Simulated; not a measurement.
# Bands, cutoff and cost in G0W0 for Te2Pd (layers cut from the bulk crystal)

Aim: see how the G0W0 gap of Te2Pd (layers cut from the bulk crystal) on PBE moves with empty bands and screening cutoff, and what each rung costs.

Method: G0W0 on PBE, plane waves, PAW.

## Step 1: The starting structure

The cell holds 3 atoms: 2 Te and 1 Pd. Its edges and angles: a = 3.973 Å, b = 3.973 Å, c = 28.800 Å, α = 90.0°, β = 90.0°, γ = 120.0°. It derives from Te2Pd. Vacuum lies along c.

The structure was relaxed with PBE-D3(BJ). The runs that relaxed it are not among those shown. Spin-orbit coupling is left out unless a step names it. The default PAW set here is soft_2. Its files were made with PBE. The Coulomb interaction is cut off across the vacuum.

## Step 2: 193 empty bands, screening to 36 eV

G0W0 replaces the xc potential by the self-energy, built once from these orbitals. Only a window of levels is corrected, while the sums run over the empty bands that the input names.

Contents of input.yaml:

```yaml
crystal:
  lattice:
    - [3.9732966514, 0.0, 0.0]
    - [-1.9866483257, 3.4409758369, 0.0]
    - [0.0, 0.0, 28.8]
  atoms:
    - { symbol: Te, position: [0.6666666667, 0.3333333333, 0.4514001764] }
    - { symbol: Pd, position: [0.0, 0.0, 0.5] }
    - { symbol: Te, position: [0.3333333333, 0.6666666667, 0.5485998236] }
  periodic: [true, true, false]
kpoints:
  mp_grid: { grid: [6, 6, 1] }
hamiltonian:
  xc: pbe
scf:
  occupations: { method: fixed }
gw:
  n_empty_bands: 193
  ecut_chi: 36
  qp_bands: [v2, c2]
  qp_kpoints: band_edges
  screening: { model: contour_deformation }
```

Run with:

```sh
$ dft run input.yaml --threads 4 --pin off --max-ram 17510MiB --backend cpu --events-out ev --progress --plain --runs-dir out
```

Numbers of over 12 decimals in the logs are rounded to 6 here.

Output:

```text
Engine: dft, aarch64-unknown-linux-gnu
Pseudopotentials: kind: paw
Pseudopotential: Te, paw, valence charge 16, recommended cutoff 420 eV (normal), Te.paw
Pseudopotential: Pd, paw, valence charge 18, recommended cutoff 420 eV (normal), Pd.paw
Functional definition: PBE
  parameter kappa = 0.804
  parameter beta = 0.066725
  exchange = pbe_x(kappa = kappa, mu = beta*pi^2/3)
  correlation = pbe_c(beta = beta)
Crystal: 3 atoms, lattice volume = 393.754 Å³
Basis set: ecut = 420 eV, 7789 PW (Γ)
Bands: 30, of which v1, the nominal top of the filled ones, is band 25 counted from 1 (24 counted from 0)
Symmetry: 12 space group operations
Space group: P-3m1 (ITA 164), of the structure as read, at distance tolerance 7.3e-5 Å
k-points: 7 of 36
Non-local potential: Te, projectors of the file, l = 0: 2, l = 1: 2, l = 2: 2, l = 3: 2
Non-local potential: Pd, projectors of the file, l = 0: 2, l = 1: 2, l = 2: 2, l = 3: 1
PAW form: soft (Blöchl's): semilocal exchange-correlation on the pseudo side does not see the compensation charge
PAW one-centre angular grid: Te, 590 points (default); XC on 64 Gauss nodes
PAW one-centre angular grid: Pd, 590 points (default); XC on 64 Gauss nodes
Initial density: superposition of atomic densities (neutral atoms: chi_scale 0, normalization atom), corrected by the library's trained network
Initial wavefunctions: pseudopotential atomic-orbital guess
Functional: x = pbe(κ = 0.804, μ = 0.219515), c = pbe(β = 0.066725)
SCF iter   1: F=—  HF=-20933.468125 eV  |F-HF|=—  |Δ(HF+E_count)|=         —  Δρ=2.46e-3  dr2=3.67e-2  ethr=1.77e-3  ⟨swp⟩=6.7  Hψ=1045  notcnv=0  defer=21
preconditioner: auto → Resta (q_TF=auto, 1.934 Å⁻¹)  ε∞=2.1  [insulator: Δε(μ)=0.452 eV  Ē_g=8.201 eV  n_scr=46 (ndim 8)  ℏωp=8.8 eV  f_vac=0.764  ε∞_Penn≈2.1  vacuum switching on, ρ_ref=4.9e-3 e/Å³]
SCF iter   2: F=—  HF=-20933.467404 eV  |F-HF|=—  |Δ(HF+E_count)|=   7.21e-4  Δρ=2.96e-3  dr2=5.57e-2  ethr=7.33e-5  ⟨swp⟩=4.1  Hψ=566  notcnv=0  defer=21
SCF iter   3: F=—  HF=-20933.458966 eV  |F-HF|=—  |Δ(HF+E_count)|=   8.44e-3  Δρ=3.57e-4  dr2=4.69e-4  ethr=7.33e-5  ⟨swp⟩=3.0  Hψ=296  notcnv=0  defer=21
SCF iter   4: F=—  HF=-20933.459304 eV  |F-HF|=—  |Δ(HF+E_count)|=   3.38e-4  Δρ=1.24e-4  dr2=9.97e-5  ethr=9.37e-7  ⟨swp⟩=3.0  Hψ=473  notcnv=0  defer=21
SCF iter   5: F=—  HF=-20933.459291 eV  |F-HF|=—  |Δ(HF+E_count)|=   1.28e-5  Δρ=3.01e-5  dr2=4.49e-6  ethr=1.99e-7  ⟨swp⟩=4.0  Hψ=468  notcnv=0  defer=21
SCF iter   6: F=—  HF=-20933.459292 eV  |F-HF|=—  |Δ(HF+E_count)|=   6.47e-7  Δρ=1.41e-5  dr2=9.22e-7  ethr=8.98e-9  ⟨swp⟩=3.0  Hψ=455  notcnv=0  defer=21
SCF iter   7: F=-20933.459292 eV  HF=-20933.459292 eV  |F-HF|=3.98e-8  |Δ(HF+E_count)|=   7.02e-8  Δρ=2.35e-6  dr2=2.48e-8  ethr=2.00e-10  ⟨swp⟩=20.7  Hψ=1477  notcnv=0
SCF 1 converged in 7 iterations: F = -20933.459292 eV  dr2 = 2.48e-8
  greatest PAW one-centre occupation: 0.999 electrons in one spin orbital (limit 2), on the Pd atom at site 1 (counted from 0), in its partial waves of l = 0
NSCF: frozen V_eff on 7 k-points
G₀W₀ screening: q 1/7
[... further progress lines ...]
SCF converged after 7 iterations
Free energy (F): -20933.459292 eV
Harris-Foulkes:  -20933.459292 eV  (|F-HF|=3.98e-8)
Internal energy: -20933.459292 eV  (E = F + TS)
E sigma→0 (E₀):  -20933.459292 eV
Fermi energy:    -4.529762 eV
--- Per-component energies (eV) ---
  E_band       = -1552.035864
  E_kinetic    = 874.241229
  E_local      = -100628.563991  (includes V_loc(G=0)·N_el)
  E_nonlocal   = -404.610740
  E_hartree    = 50057.853397
  E_xc         = -417.154449
  E_vxc        = -419.739471  (∫ρ·V_xc dr)
  E_paw        = -13074.686822  (= ΣΔE_a)
  E_vpaw       = -1089.087968  (= ΣTr[D̂ρ^β])
  E_aug_tail   = -0.000184  (compensation charges beyond the density's cutoff)
  E_ewald      = 42659.462268
  E_smearing   = -0.000000  (= −TS)
  E_closure    = -0.000000  (closes the sum)
  Σ components = -20933.459292   (vs F -20933.459292, Δ=0.00e0)
--- Band table (eV; the first three rows and the last of 7) ---
  k-point 0: bands = [... 21 lower, -6.6807, -5.3700, -4.5298, -4.5298, -2.8517, -2.8517, -0.7472 (-0.7490°), -0.5392, ... 1 higher]
  k-point 1: bands = [... 21 lower, -6.9662, -5.5998, -4.9885, -4.9424, -4.1112, -3.0433, -0.2958 (-0.2986°), -0.1386, ... 1 higher]
  k-point 2: bands = [... 21 lower, -7.4178, -6.8863, -5.9396, -5.7895, -3.9116, -3.1146, -0.6885, 0.4590, ... 1 higher]
  k-point 6: bands = [... 21 lower, -7.9237, -7.1485, -6.6418, -6.6418, -4.0486, -4.0486, 0.3411, 1.8204, ... 1 higher]
  ° read free of the cell's end (the report's vacuum.weakly_bound_levels)
--- G₀W₀: contour deformation, 8 samples at zero and on the imaginary axis and 1 off it, 36 q-points, 193 empty bands' worth ---
  eigenvalues of the whole cell's RPA ε∞ on this k-mesh (on a slab, of 1 + 4πα/V) = 1.1861, 12.6775, 12.6775; static W/v taken at q = 0 is 0.273499
  bands read: the sum over 218 bands ends inside a degenerate multiplet in 2 slots, whose members it reads at an even weight; the widest, k=0: bands 218 to 219 (counted from 1) at 1/2 each
  gw.qp_kpoints: band_edges: 7 of 7 stored k-points solved, in 1 pass; an edge of the gap read off the rows below is read off those points alone
    ik  band        ε_KS         Σx   Σc(E_QP)       V_xc       Z   E_QP_lin       E_QP  E_QP is
     0    24     -4.5298   -15.7428     0.9616   -14.9953  0.6576    -4.3186    -4.3156  root
     0    25     -4.5298   -15.7428     0.9616   -14.9953  0.6576    -4.3186    -4.3156  root
     0    26     -2.8517   -16.5018    -2.3798   -19.4913  0.6309    -2.2140    -2.2421  root
     0    27     -2.8517   -16.5018    -2.3798   -19.4913  0.6309    -2.2140    -2.2421  root
     1    24     -4.9885   -14.1937     1.1197   -13.1414  0.6446    -4.9217    -4.9210  root
     1    25     -4.9424   -17.3463     1.5021   -16.0443  0.6705    -4.7372    -4.7423  root
     1    26     -4.1112   -15.6793    -1.8964   -18.1134  0.6574    -3.5433    -3.5734  root
     1    27     -3.0433   -15.2926    -2.5826   -18.4475  0.6280    -2.4413    -2.4711  root
     2    24     -5.9396   -18.0329     2.1356   -16.0422  0.6371    -5.7965    -5.7947  root
     2    25     -5.7895   -17.0770     1.8057   -15.3844  0.6307    -5.6776    -5.6764  root
     2    26     -3.9116   -15.0405    -2.0870   -17.6300  0.6427    -3.3799    -3.4090  root
     2    27     -3.1146   -15.1331    -2.6722   -18.3719  0.6176    -2.5294    -2.5481  root
     3    24     -6.5918   -15.8902     2.0682   -13.9025  0.6279    -6.5118    -6.5113  root
     3    25     -6.3396   -14.8537     1.8674   -13.0169  0.6256    -6.3086    -6.3089  root
     3    26     -3.5341   -15.6326    -2.5713   -18.7392  0.6277    -2.9568    -2.9989  root
     3    27     -3.1051   -15.3725    -2.6935   -18.6358  0.6443    -2.4978    -2.5354  root
     4    24     -6.2210   -21.2637     2.7100   -18.7360  0.6301    -6.0427    -6.0386  root
     4    25     -5.0742   -16.0683     1.4235   -14.7654  0.6452    -4.9549    -4.9536  root
     4    26     -4.0410   -14.4643    -2.2167   -17.1843  0.6504    -3.5148    -3.5377  root
     4    27     -3.7285   -14.7085    -2.3269   -17.5587  0.6392    -3.1736    -3.2053  root
     5    24     -6.6590   -20.4442     3.0553   -17.5071  0.6270    -6.5412    -6.5408  root
     5    25     -6.0006   -18.5456     2.3155   -16.3455  0.6282    -5.8862    -5.8851  root
     5    26     -4.0718   -14.7038    -2.1868   -17.3884  0.6490    -3.5494    -3.5738  root
     5    27     -3.5335   -14.9281    -2.6821   -18.1426  0.6397    -2.9495    -3.0010  root
     6    24     -6.6418   -24.3984     3.7958   -20.7675  0.6136    -6.4790    -6.4769  root
     6    25     -6.6418   -24.3984     3.7958   -20.7675  0.6136    -6.4790    -6.4769  root
     6    26     -4.0486   -14.3508    -2.3748   -17.2344  0.6437    -3.5171    -3.5398  root
     6    27     -4.0486   -14.3508    -2.3748   -17.2344  0.6437    -3.5171    -3.5398  root
```

The job ended after 53 s (4 threads of Arm Neoverse V1, shared host; peak memory 1.4 GiB).

Reading the cycles: dr2 is the Hartree energy of the density residual (eV), the measure of convergence; HF is the Harris–Foulkes estimate of the energy, which meets the free energy F at convergence.

Numbers from this step:

| Property | Result |
| --- | --- |
| bands summed | 218 |
| plane waves in the screening matrix | 167 |
| q-points in the mesh | 36 |
| G0W0 gap on the mesh | 0.7418 eV |
| k of the valence top | 0, 0, 0 |
| k of the conduction bottom | 0.1667, 0.3333, 0 |
| starting gap on the mesh | 0.4186 eV |
| Z at the valence top | 0.6576 |
| Z at the conduction bottom | 0.6490 |
| least direct G0W0 gap on the computed points | 1.169 eV |

The gap on the mesh goes from 0.42 eV to 0.74 eV, a correction of +0.32 eV, though a band edge has moved to another state.

## Step 3: 468 empty bands, screening to 65 eV

Bands and screening cutoff are moved together, since each hides the error of the other.

input.yaml, as its differences from that of step 2:

```diff
@@ -16,5 +16,6 @@
   occupations: { method: fixed }
+  convergence: { dr2_threshold: 1.0e-10 }
 gw:
-  n_empty_bands: 193
-  ecut_chi: 36
+  n_empty_bands: 468
+  ecut_chi: 65.0
   qp_bands: [v2, c2]
```

Output:

```text
[...]
Crystal: 3 atoms, lattice volume = 393.754 Å³
Basis set: ecut = 420 eV, 7789 PW (Γ)
Bands: 30, of which v1, the nominal top of the filled ones, is band 25 counted from 1 (24 counted from 0)
Symmetry: 12 space group operations
[...]
k-points: 7 of 36
[...]
SCF iter   1: F=—  HF=-20933.468125 eV  |F-HF|=—  |Δ(HF+E_count)|=         —  Δρ=2.46e-3  dr2=3.67e-2  ethr=1.77e-3  ⟨swp⟩=6.7  Hψ=1045  notcnv=0  defer=21
[...]
SCF iter  10: F=-20933.459292 eV  HF=-20933.459292 eV  |F-HF|=5.82e-11  |Δ(HF+E_count)|=  2.15e-10  Δρ=2.51e-8  dr2=2.83e-12  ethr=1.00e-12  ⟨swp⟩=20.7  Hψ=1234  notcnv=0
SCF 1 converged in 10 iterations: F = -20933.459292 eV  dr2 = 2.83e-12
[...]
NSCF: frozen V_eff on 7 k-points
G₀W₀ screening: q 1/7
[... further progress lines ...]
SCF converged after 10 iterations
Free energy (F): -20933.459292 eV
[...]
Internal energy: -20933.459292 eV  (E = F + TS)
E sigma→0 (E₀):  -20933.459292 eV
Fermi energy:    -4.530060 eV
[...]
--- Band table (eV; the first three rows and the last of 7) ---
  k-point 0: bands = [... 21 lower, -6.6810, -5.3702, -4.5301, -4.5301, -2.8520, -2.8520, -0.7479 (-0.7497°), -0.5399, ... 1 higher]
  k-point 1: bands = [... 21 lower, -6.9666, -5.6001, -4.9888, -4.9427, -4.1115, -3.0437, -0.2965 (-0.2994°), -0.1396, ... 1 higher]
  k-point 2: bands = [... 21 lower, -7.4181, -6.8866, -5.9399, -5.7898, -3.9118, -3.1149, -0.6887, 0.4585, ... 1 higher]
  k-point 6: bands = [... 21 lower, -7.9240, -7.1488, -6.6421, -6.6421, -4.0489, -4.0489, 0.3408, 1.8202, ... 1 higher]
  ° read free of the cell's end (the report's vacuum.weakly_bound_levels)
[...]
0    24     -4.5301   -15.7428     0.6430   -14.9953  0.6515    -4.6353    -4.6345  root
     0    25     -4.5301   -15.7428     0.6430   -14.9953  0.6515    -4.6353    -4.6345  root
     0    26     -2.8520   -16.5018    -2.6370   -19.4912  0.6259    -2.4992    -2.4995  root
     0    27     -2.8520   -16.5018    -2.6370   -19.4912  0.6259    -2.4992    -2.4995  root
     1    24     -4.9888   -14.1937     0.8746   -13.1414  0.6395    -5.1698    -5.1664  root
     1    25     -4.9427   -17.3463     1.2044   -16.0443  0.6631    -5.0364    -5.0403  root
     1    26     -4.1115   -15.6793    -2.1258   -18.1134  0.6524    -3.7930    -3.8032  root
     1    27     -3.0437   -15.2926    -2.8473   -18.4474  0.6237    -2.7236    -2.7361  root
[...]
6    24     -6.6421   -24.3983     3.6076   -20.7674  0.6103    -6.6654    -6.6654  root
     6    25     -6.6421   -24.3983     3.6076   -20.7674  0.6103    -6.6654    -6.6654  root
     6    26     -4.0489   -14.3508    -2.6024   -17.2344  0.6385    -3.7571    -3.7677  root
     6    27     -4.0489   -14.3508    -2.6024   -17.2344  0.6385    -3.7571    -3.7677  root
```

It took 3.8 min on 4 threads; peak memory 3.1 GiB.

This step gave:

| Item | Value |
| --- | --- |
| bands summed | 493 |
| plane waves in the screening matrix | 487 |
| q-points in the mesh | 36 |
| G0W0 gap on the mesh | 0.8314 eV |
| k of the valence top | 0, 0, 0 |
| k of the conduction bottom | 0, 0.1667, 0 |
| starting gap on the mesh | 0.4186 eV |
| Z at the valence top | 0.6515 |
| Z at the conduction bottom | 0.6524 |
| least direct G0W0 gap on the computed points | 1.237 eV |

Against the run with 6×6×1 mesh, 193 empty bands, screening to 36 eV, the gap moves by +0.09 eV.

## Step 4: The runs together

Times are wall times on 4 threads of Arm Neoverse V1, shared host, good to a factor of about two.

```csv
mesh,files,frequency,bands summed,cutoff (eV),start (eV),G0W0 (eV),time,host memory (GiB)
6×6×1,default PAW,contour deformation,218,36,0.419,0.742,53 s,1.4
6×6×1,default PAW,contour deformation,493,65,0.419,0.831,3.8 min,3.1
```

How the two edges are built up, in eV (the quasiparticle level is the starting level plus Σx plus Σc less Vxc):

```csv
run,edge,start,Σx,Σc,Vxc,Z,QP
218 bands,valence top,-4.53,-15.74,0.96,-15.00,0.66,-4.32
218 bands,conduction bottom,-4.07,-14.70,-2.19,-17.39,0.65,-3.57
493 bands,valence top,-4.53,-15.74,0.64,-15.00,0.65,-4.63
493 bands,conduction bottom,-4.11,-15.68,-2.13,-18.11,0.65,-3.80
```

 Where G0W0 reorders the edges (218 bands), the two states listed lie further apart at the start than the starting gap.

## Step 5: What came out

| Item | Value |
| --- | --- |
| 218 bands, 36 eV | 0.742 eV |
| 493 bands, 65 eV | 0.831 eV |
| mesh and start | 6×6×1, PBE |

From 218 to 493 bands the gap moves by +0.09 eV while the time grows 4.3-fold. The states at the edges change along the series or lie close to crossing, so no limit is drawn from it. The 6×6×1 mesh misses a band edge: over a band path and its finer mesh (run apart) the PBE gap is 0.18 eV, so the G0W0 gap over the zone may lie about 0.24 eV below its value on the mesh. The mesh in the plane is coarse for a sheet; gap and any exciton binding can still move on denser ones. The runs have no spin polarisation. For a closed low-spin shell that is the natural state; where a d or f shell is open it is a constraint, and the gap is then not the crystal's own. With d states at the gap, one-shot GW leans hard on its start. The many-body steps are scalar-relativistic: spin-orbit coupling is not in them.

[Paths, hosts, dates, memory and timing lines, banners, echoed tables and standing remarks are left out of the program output.]

[Logs are printed without paths, hosts, clocks, repeated set-up lines and the standing remarks that a program may print on its own settings, such as how far it seeks lower states.]

[Runs of the session that timed out or met a known fault of the program may be left out.]

[Cells called generated may have been cut or substituted from an entry of the Crystallography Open Database or the Materials Project.]

[Hosts, paths, dates, database ids (printed as entryN), source tags and the programs' standing remarks are cut or masked in the printed files.]
